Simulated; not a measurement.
# The self-interstitial Si_i (8-fold void) in SiO2 (P3_221) at charge 0

How does the lattice of SiO2 (P3_221) respond to Si_i (8-fold void) at charge 0, and which states lie at the filling edge? The model is a cell of 72 host atoms with 1 Si put in.

Program: an electronic-structure code. Level of theory: plane-wave PAW DFT, PBEsol, HSE06 and PBE0; relaxation and single points of a defect supercell. Results are calculated unless marked as measured.

## (1) Starting point

The cell holds 73 atoms: 25 Si and 48 O. Its edges and angles: a = 9.896 Å, b = 9.896 Å, c = 10.882 Å, α = 90.0°, β = 90.0°, γ = 120.0°. It derives from SiO2 (space group P3_221). Nearest the centre at fractional (1.000, 0.174, 0.417): Si73 at 0.00 Å, O53 at 2.28 Å, O4 at 2.28 Å, O59 at 2.28 Å, O7 at 2.28 Å, O15 at 2.39 Å, O45 at 2.39 Å, Si11 at 2.48 Å.

Coordinates:

```xyz
73
Lattice="9.8965 0.0000 0.0000 -4.9482 8.5706 0.0000 0.0000 0.0000 10.8825" Properties=species:S:1:pos:R:3 pbc="T T T"
Si   -1.1635    2.0152    1.8137
Si    1.3106    2.2701    0.0000
Si    2.3270    0.0000    3.6275
O    -1.0939    3.1405    2.9817
O     0.7926    3.6624    4.7954
O     0.3013    1.7677    1.1679
O     1.3802    1.1448    4.2733
O     2.7754    2.5176    0.6458
O     3.2668    0.6229    2.4595
Si   -1.1635    2.0152    7.2550
Si    1.3106    2.2701    5.4412
Si    2.3270    0.0000    9.0687
O    -1.0939    3.1405    8.4229
O     0.7926    3.6624   10.2367
O     0.3013    1.7677    6.6092
O     1.3802    1.1448    9.7145
O     2.7754    2.5176    6.0870
O     3.2668    0.6229    7.9008
Si   -3.6376    6.3005    1.8137
Si   -1.1635    6.5554    0.0000
Si   -0.1471    4.2853    3.6275
O    -3.5680    7.4258    2.9817
O    -1.6815    7.9477    4.7954
O    -2.1728    6.0530    1.1679
O    -1.0939    5.4301    4.2733
O     0.3013    6.8029    0.6458
O     0.7926    4.9082    2.4595
Si   -3.6376    6.3005    7.2550
Si   -1.1635    6.5554    5.4412
Si   -0.1471    4.2853    9.0687
O    -3.5680    7.4258    8.4229
O    -1.6815    7.9477   10.2367
O    -2.1728    6.0530    6.6092
O    -1.0939    5.4301    9.7145
O     0.3013    6.8029    6.0870
O     0.7926    4.9082    7.9008
Si    3.7848    2.0152    1.8137
Si    6.2589    2.2701    0.0000
Si    7.2752    0.0000    3.6275
O     3.8543    3.1405    2.9817
O     5.7409    3.6624    4.7954
O     5.2495    1.7677    1.1679
O     6.3284    1.1448    4.2733
O     7.7236    2.5176    0.6458
O     8.2150    0.6229    2.4595
Si    3.7848    2.0152    7.2550
Si    6.2589    2.2701    5.4412
Si    7.2752    0.0000    9.0687
O     3.8543    3.1405    8.4229
O     5.7409    3.6624   10.2367
O     5.2495    1.7677    6.6092
O     6.3284    1.1448    9.7145
O     7.7236    2.5176    6.0870
O     8.2150    0.6229    7.9008
Si    1.3106    6.3005    1.8137
Si    3.7848    6.5554    0.0000
Si    4.8011    4.2853    3.6275
O     1.3802    7.4258    2.9817
O     3.2668    7.9477    4.7954
O     2.7754    6.0530    1.1679
O     3.8543    5.4301    4.2733
O     5.2495    6.8029    0.6458
O     5.7409    4.9082    2.4595
Si    1.3106    6.3005    7.2550
Si    3.7848    6.5554    5.4412
Si    4.8011    4.2853    9.0687
O     1.3802    7.4258    8.4229
O     3.2668    7.9477   10.2367
O     2.7754    6.0530    6.6092
O     3.8543    5.4301    9.7145
O     5.2495    6.8029    6.0870
O     5.7409    4.9082    7.9008
Si    9.0367    1.4892    4.5344
```

The host's dielectric constants go in as inputs: (2.49, 2.49, 2.52) for the electrons alone, (4.63, 4.63, 4.85) with the ions, from a response run on this crystal (DFPT, PBEsol) at that run's own cell.

The cell's shortest repeat is 9.9 Å.

## (2) Relaxing the atoms, PBEsol

Random displacements of about 0.05 Å break the site symmetry at the start, so that the relaxation can reach a distorted minimum if there is one. Forces are taken at one point at (¼, ¼, ¼).

q0.relax/input.yaml reads:

```yaml
crystal:
  lattice:
    - [4.94823701, 0.0, 0.0]
    - [-2.4741185, 4.28529895, 0.0]
    - [0.0, 0.0, 5.44124108]
  atoms:
    - { symbol: Si, position: [0.0, 0.470263, 0.333333] }
    - { symbol: Si, position: [0.529737, 0.529737, 0.0] }
    - { symbol: Si, position: [0.470263, 0.0, 0.666667] }
    - { symbol: O, position: [0.145358, 0.732865, 0.547981] }
    - { symbol: O, position: [0.587508, 0.854642, 0.881314] }
    - { symbol: O, position: [0.267135, 0.412492, 0.214648] }
    - { symbol: O, position: [0.412492, 0.267135, 0.785352] }
    - { symbol: O, position: [0.854642, 0.587508, 0.118686] }
    - { symbol: O, position: [0.732865, 0.145358, 0.452019] }
  supercell: [2, 2, 2]
  defects:
    - { interstitial: { symbol: Si, position: [1.0, 0.173757, 0.416667] } }
basis:
  ecutwfc: 420
  xc_grid: 2
hamiltonian:
  xc: pbesol
  pseudopotentials: { kind: paw, paw: { folder: soft_1 }, xc_functional: pbe }
kpoints:
  mp_grid: { grid: [1, 1, 1], shift: [0.25, 0.25, 0.25] }
scf:
  occupations: { method: fixed }
  max_iter: 100
output:
  forces: true
  charged_corrections:
    epsilon: [2.49, 2.49, 2.52]
    static_epsilon: [4.63, 4.63, 4.85]
    defect_position: [1.0, 0.17373, 0.416667]
relax:
  f_tol: 0.02
  max_steps: 60
  random_displacement: { amplitude: 0.05, seed: 2107 }
checkpoint:
  write: "../q0.relax.run"
  compress: false
  write_wavefunctions: true
  write_every: 100000
```

Command:

```bash
$ dft run input.yaml --threads 8 --pin off --max-ram 18841MiB --backend cpu --events-out ev --progress --plain --runs-dir out
```

Numbers of over 12 decimals in the logs are rounded to 6 here.

Log:

```text
[... repeated set-up lines and file paths are left out, and long positions are rounded to six places ...]
Engine: dft, aarch64-unknown-linux-gnu
Pseudopotentials: kind: paw
Pseudopotential: Si, paw, valence charge 4, recommended cutoff 420 eV (normal), soft_1/Si.paw
Pseudopotential: O, paw, valence charge 6, recommended cutoff 420 eV (normal), soft_1/O.paw
Functional definition: PBEsol
  exchange = pbesol_x
  correlation = pbesol_c
Crystal: 73 atoms, lattice volume = 923.038 Å³
Basis set: ecut = 420 eV, 18049 PW (Γ), exchange–correlation on 144×144×150 points (8 copies of the dense FFT grid, shifted against one another)
Bands: 267, of which v1, the nominal top of the filled ones, is band 194 counted from 1 (193 counted from 0)
Symmetry: 1 space group operations
k-points: 1
Non-local potential: Si, projectors of the file, l = 0: 2, l = 1: 2, l = 2: 1
Non-local potential: O, projectors of the file, l = 0: 2, l = 1: 2, l = 2: 1
PAW form: soft (Blöchl's): semilocal exchange-correlation on the pseudo side does not see the compensation charge
PAW frozen core: Si, regenerated for the run's functional, and the local potential with it (the file was generated under x = pbe(κ = 0.804, μ = 0.219515), c = pbe(β = 0.066725))
PAW frozen core: O, regenerated for the run's functional, and the local potential with it (the file was generated under x = pbe(κ = 0.804, μ = 0.219515), c = pbe(β = 0.066725))
PAW one-centre angular grid: Si, 110 points (default); XC on 64 Gauss nodes
PAW one-centre angular grid: O, 110 points (default); XC on 64 Gauss nodes
Initial density: superposition of atomic densities (chi_scale 0.1, normalization cell, long waves kept (reshape's long-wave potential 0.32 eV rms))
Initial wavefunctions: pseudopotential atomic-orbital guess
Functional: x = pbesol(κ = 0.804, μ = 0.123457), c = pbesol(β = 0.046)
SCF iter   1: F=—  HF=-42564.427974 eV  |F-HF|=—  |Δ(HF+E_count)|=         —  Δρ=1.22e-1  dr2=1.28e2  ethr=3.10e-3  ⟨swp⟩=5.0  Hψ=874  notcnv=0  defer=71
preconditioner: auto → Resta (q_TF=auto, 2.361 Å⁻¹)  ε∞=3.2  [insulator: Δε(μ)=1.136 eV  Ē_g=14.000 eV  n_scr=212 (ndim 8)  ℏωp=20.9 eV  f_vac=0.006  ε∞_Penn≈3.2]
SCF iter   2: F=—  HF=-42529.785920 eV  |F-HF|=—  |Δ(HF+E_count)|=    3.46e1  Δρ=4.23e-2  dr2=8.91e0  ethr=3.10e-3  ⟨swp⟩=4.0  Hψ=624  notcnv=0  defer=71
SCF iter   3: F=—  HF=-42528.513831 eV  |F-HF|=—  |Δ(HF+E_count)|=    1.27e0  Δρ=1.97e-2  dr2=2.16e0  ethr=2.30e-3  ⟨swp⟩=3.0  Hψ=207  notcnv=0  defer=71
SCF iter   4: F=—  HF=-42528.418917 eV  |F-HF|=—  |Δ(HF+E_count)|=   9.49e-2  Δρ=3.45e-3  dr2=1.33e-1  ethr=5.57e-4  ⟨swp⟩=3.0  Hψ=423  notcnv=0  defer=71
SCF iter   5: F=—  HF=-42528.459390 eV  |F-HF|=—  |Δ(HF+E_count)|=   4.05e-2  Δρ=2.64e-3  dr2=6.86e-2  ethr=3.42e-5  ⟨swp⟩=3.0  Hψ=398  notcnv=0  defer=71
SCF iter   6: F=—  HF=-42528.462899 eV  |F-HF|=—  |Δ(HF+E_count)|=   3.51e-3  Δρ=8.31e-4  dr2=6.88e-3  ethr=1.77e-5  ⟨swp⟩=3.0  Hψ=335  notcnv=0  defer=71
SCF iter   7: F=—  HF=-42528.468719 eV  |F-HF|=—  |Δ(HF+E_count)|=   5.82e-3  Δρ=4.85e-4  dr2=1.93e-3  ethr=1.77e-6  ⟨swp⟩=2.0  Hψ=413  notcnv=0  defer=71
SCF iter   8: F=—  HF=-42528.469837 eV  |F-HF|=—  |Δ(HF+E_count)|=   1.12e-3  Δρ=1.23e-4  dr2=2.24e-4  ethr=4.97e-7  ⟨swp⟩=2.0  Hψ=396  notcnv=0  defer=71
SCF iter   9: F=—  HF=-42528.470064 eV  |F-HF|=—  |Δ(HF+E_count)|=   2.26e-4  Δρ=6.42e-5  dr2=5.12e-5  ethr=5.78e-8  ⟨swp⟩=3.0  Hψ=350  notcnv=0  defer=71
SCF iter  10: F=-42528.470071 eV  HF=-42528.470067 eV  |F-HF|=3.36e-6  |Δ(HF+E_count)|=   3.72e-6  Δρ=2.04e-5  dr2=3.53e-6  ethr=2.58e-9  ⟨swp⟩=4.0  Hψ=999  notcnv=0
SCF 1 converged in 10 iterations: F = -42528.470071 eV  dr2 = 3.53e-6
  greatest PAW one-centre occupation: 0.871 electrons in one spin orbital (limit 2), on the O atom at site 58 (counted from 0), in its partial waves of l = 0
relax step   1: F+E_penalty+E_count = -42528.47007078 eV  Δ(F+E_penalty+E_count) = +0.000e0 eV  max|allowed force component| = 4.952e0 eV/Å  Δτ_max = 0.0000 Å  (10 SCF iters, dr2 threshold 1.00e-5 eV, accepted)
[... the SCF cycles and remarks between the steps are left out from here to the last step ...]
relax step   2: F+E_penalty+E_count = -42531.22826274 eV  Δ(F+E_penalty+E_count) = -2.758e0 eV  max|allowed force component| = 3.490e0 eV/Å  Δτ_max = 0.0840 Å  (6 SCF iters, dr2 threshold 1.00e-4 eV, accepted)
relax step   3: F+E_penalty+E_count = -42533.92627665 eV  Δ(F+E_penalty+E_count) = -2.698e0 eV  max|allowed force component| = 1.253e0 eV/Å  Δτ_max = 0.2000 Å  (6 SCF iters, dr2 threshold 1.00e-4 eV, accepted)
relax step   4: F+E_penalty+E_count = -42534.59409840 eV  Δ(F+E_penalty+E_count) = -6.678e-1 eV  max|allowed force component| = 1.109e0 eV/Å  Δτ_max = 0.2000 Å  (6 SCF iters, dr2 threshold 1.00e-4 eV, accepted)
relax step   5: F+E_penalty+E_count = -42534.75465482 eV  Δ(F+E_penalty+E_count) = -1.606e-1 eV  max|allowed force component| = 4.057e-1 eV/Å  Δτ_max = 0.0718 Å  (5 SCF iters, dr2 threshold 1.00e-4 eV, accepted)
relax step   6: F+E_penalty+E_count = -42534.81960162 eV  Δ(F+E_penalty+E_count) = -6.495e-2 eV  max|allowed force component| = 3.568e-1 eV/Å  Δτ_max = 0.2000 Å  (7 SCF iters, dr2 threshold 2.20e-5 eV, accepted)
relax step   7: F+E_penalty+E_count = -42534.90951460 eV  Δ(F+E_penalty+E_count) = -8.991e-2 eV  max|allowed force component| = 3.601e-1 eV/Å  Δτ_max = 0.1420 Å  (7 SCF iters, dr2 threshold 1.70e-5 eV, accepted)
relax step   8: F+E_penalty+E_count = -42534.94387715 eV  Δ(F+E_penalty+E_count) = -3.436e-2 eV  max|allowed force component| = 2.036e-1 eV/Å  Δτ_max = 0.0651 Å  (5 SCF iters, dr2 threshold 1.00e-4 eV, accepted)
relax step   9: F+E_penalty+E_count = -42534.95367227 eV  Δ(F+E_penalty+E_count) = -9.795e-3 eV  max|allowed force component| = 9.072e-2 eV/Å  Δτ_max = 0.0369 Å  (6 SCF iters, dr2 threshold 1.33e-5 eV, accepted)
relax step  10: F+E_penalty+E_count = -42534.95694252 eV  Δ(F+E_penalty+E_count) = -3.270e-3 eV  max|allowed force component| = 3.453e-2 eV/Å  Δτ_max = 0.0282 Å  (7 SCF iters, dr2 threshold 1.63e-6 eV, accepted)
SCF iter   1: F=—  HF=-42534.960930 eV  |F-HF|=—  |Δ(HF+E_count)|=         —  Δρ=1.08e-3  dr2=6.57e-3  ethr=1.71e-5  ⟨swp⟩=5.0  Hψ=531  notcnv=0  defer=71
SCF iter   2: F=—  HF=-42534.959289 eV  |F-HF|=—  |Δ(HF+E_count)|=   1.64e-3  Δρ=5.97e-4  dr2=2.03e-3  ethr=1.69e-6  ⟨swp⟩=2.0  Hψ=391  notcnv=0  defer=71
SCF iter   3: F=—  HF=-42534.958876 eV  |F-HF|=—  |Δ(HF+E_count)|=   4.13e-4  Δρ=1.81e-4  dr2=2.11e-4  ethr=5.23e-7  ⟨swp⟩=2.0  Hψ=366  notcnv=0  defer=71
SCF iter   4: F=—  HF=-42534.958814 eV  |F-HF|=—  |Δ(HF+E_count)|=   6.17e-5  Δρ=5.22e-5  dr2=1.25e-5  ethr=5.44e-8  ⟨swp⟩=3.0  Hψ=352  notcnv=0  defer=66
SCF iter   5: F=—  HF=-42534.957837 eV  |F-HF|=—  |Δ(HF+E_count)|=   9.77e-4  Δρ=2.02e-5  dr2=3.15e-6  ethr=3.23e-9  ⟨swp⟩=2.0  Hψ=376  notcnv=0  defer=66
SCF iter   6: F=—  HF=-42534.957837 eV  |F-HF|=—  |Δ(HF+E_count)|=   6.24e-7  Δρ=7.65e-6  dr2=4.20e-7  ethr=8.11e-10  ⟨swp⟩=2.0  Hψ=395  notcnv=0  defer=66
SCF iter   7: F=-42534.957837 eV  HF=-42534.957837 eV  |F-HF|=2.91e-8  |Δ(HF+E_count)|=   2.11e-8  Δρ=2.30e-6  dr2=4.37e-8  ethr=2.58e-11  ⟨swp⟩=5.0  Hψ=990  notcnv=0
SCF 11 converged in 7 iterations: F = -42534.957837 eV  dr2 = 4.37e-8
relax step  11: F+E_penalty+E_count = -42534.95783653 eV  Δ(F+E_penalty+E_count) = -8.940e-4 eV  max|allowed force component| = 1.456e-2 eV/Å  Δτ_max = 0.0114 Å  (7 SCF iters, accepted)
NSCF: frozen V_eff on 1 k-points
the band table was solved once a step of the walk had ended and its energy, with any forces and stress, was formed, with the checks that follow a solve (1469 applications of the Hamiltonian). They found nothing against the state; [...]
SCF converged after 7 iterations
Free energy (F): -42534.957837 eV
Harris-Foulkes:  -42534.957837 eV  (|F-HF|=2.91e-8)
Internal energy: -42534.957837 eV  (E = F + TS)
E sigma→0 (E₀):  -42534.957837 eV
Fermi energy:    5.413264 eV
--- Per-component energies (eV) ---
  E_band       = -1630.785954
  E_kinetic    = 9334.608467
  E_local      = -23278.208781  (includes V_loc(G=0)·N_el)
  E_nonlocal   = 3081.767684
  E_hartree    = 8499.778764
  E_xc         = -4818.430799
  E_vxc        = -5584.925613  (∫ρ·V_xc dr)
  E_paw        = -20029.372330  (= ΣΔE_a)
  E_vpaw       = -2183.626126  (= ΣTr[D̂ρ^β])
  E_aug_tail   = 0.039862  (compensation charges beyond the density's cutoff)
  E_ewald      = -15327.623541
  E_core_change = 2.482837  (= ΣΔE_core)
  E_smearing   = -0.000000  (= −TS)
  E_closure    = 0.000000  (closes the sum)
  Σ components = -42534.957837   (vs F -42534.957837, Δ=0.00e0)
--- Forces (eV/Å), atoms counted from 1 ---
  atom   1  Si     0.00124882     0.00405153     0.00721458
  atom   2  Si    -0.00243449     0.00325472    -0.00082471
  [... 1 atom left out ...]
  atom   4  O     -0.01455894     0.00370388    -0.00033880
  atom   5  O      0.00428736     0.01193333     0.00303675
  [... 1 atom left out ...]
  atom   7  O      0.01386085    -0.01079561    -0.00219457
  [... 3 atoms left out ...]
  atom  11  Si     0.00157186     0.00938099     0.00062689
  [... 3 atoms left out ...]
  atom  15  O      0.01117092     0.00422220     0.00138960
  [... 23 atoms left out ...]
  atom  39  Si    -0.01290669    -0.00356878    -0.00436638
  [... 5 atoms left out ...]
  atom  45  O     -0.00929659    -0.00790685     0.00137601
  [... 7 atoms left out ...]
  atom  53  O      0.00141377     0.01417242    -0.00203282
  [... 5 atoms left out ...]
  atom  59  O     -0.00007739    -0.01216708    -0.00143257
  [... 13 atoms left out ...]
  atom  73  Si     0.00005377     0.00813665     0.00201468
  max |Σ_I F_I| component: 6.13e-5 eV/Å
--- Band table (eV) ---
  k-point 0: bands = ["-16.9404", "-16.7909", "-16.5296", "-16.4081", [... 259 left out ...] "14.0600", "14.1362", "14.1755", "14.2246"]
--- Relaxed structure (11 steps of the walk, 11 accepted, 0 SCFs on fresh bases) ---
  F+E_penalty+E_count = -42534.95783653 eV   max|allowed force component| = 1.456e-2 eV/Å
  atoms:
    - { symbol: Si, position: [-0.010003, 0.232692, 0.154527] }
    - { symbol: Si, position: [0.260590, 0.262950, -0.002029] }
    [... 1 atom left out ...]
    - { symbol: O, position: [0.076331, 0.349223, 0.282393] }
    - { symbol: O, position: [0.332677, 0.440947, 0.427036] }
    [... 1 atom left out ...]
    - { symbol: O, position: [0.225706, 0.128639, 0.393773] }
    [... 3 atoms left out ...]
    - { symbol: Si, position: [0.252203, 0.265207, 0.496274] }
    [... 3 atoms left out ...]
    - { symbol: O, position: [0.164331, 0.236653, 0.637138] }
    [... 23 atoms left out ...]
    - { symbol: Si, position: [0.749268, 0.013457, 0.336901] }
    [... 5 atoms left out ...]
    - { symbol: O, position: [0.836957, 0.073135, 0.196191] }
    [... 7 atoms left out ...]
    - { symbol: O, position: [0.925147, 0.273706, 0.550793] }
    [... 5 atoms left out ...]
    - { symbol: O, position: [0.775429, 0.903232, 0.439206] }
    [... 13 atoms left out ...]
    - { symbol: Si, position: [0.000855, 0.200541, 0.416597] }
```

It took 54 s on 8 threads of Arm Neoverse V2, shared host; peak memory 1.6 GiB; 6.5 min of CPU time.

The steps of the relaxation:

```csv
step,energy less that of the first step (eV),largest force component (eV/Å)
1,0.0000,4.9516
2,-2.7582,3.4896
3,-5.4562,1.2534
4,-6.1240,1.1093
5,-6.2846,0.4057
6,-6.3495,0.3568
7,-6.4394,0.3601
8,-6.4738,0.2036
9,-6.4836,0.0907
10,-6.4869,0.0345
11,-6.4878,0.0146
```

The atoms that moved most (Å, from the sites as typed, ahead of the random displacement, the mean shift of all atoms taken out):

```csv
atom,dx,dy,dz,length
O15,0.150,0.258,0.326,0.442
O45,-0.298,0.001,-0.323,0.440
O5,0.313,0.114,-0.147,0.364
O43,-0.250,-0.214,0.148,0.361
Si73,-0.128,0.227,0.001,0.261
O44,-0.036,0.236,-0.019,0.240
O13,-0.186,0.144,0.024,0.236
O59,-0.067,-0.209,-0.014,0.220
```

The largest force component ends at 0.0146 eV/Å, within the tolerance of 0.02 eV/Å. The energy fell by 6.49 eV, counted from the randomly displaced start.

Neighbours of Si73 at the end:

```csv
atom,distance (Å)
O4,1.938
O53,1.939
Si11,2.399
Si39,2.402
O7,2.665
O59,2.670
O15,2.816
O45,2.816
```

[end of part 1 of 2]

[Logs are printed without paths, hosts, clocks, repeated set-up lines and the standing remarks that a program may print on its own settings, such as how far it seeks lower states.]

[Hosts, paths, dates, database ids (printed as entryN), source tags and the programs' standing remarks are cut or masked in the printed files.]

[A defect's name tells the site on which it was built; relaxed atoms can leave that site.]

[For some hosts the program warned that the k-mesh of the response run may be too coarse for force constants and the static dielectric constant; such warnings are not shown here.]
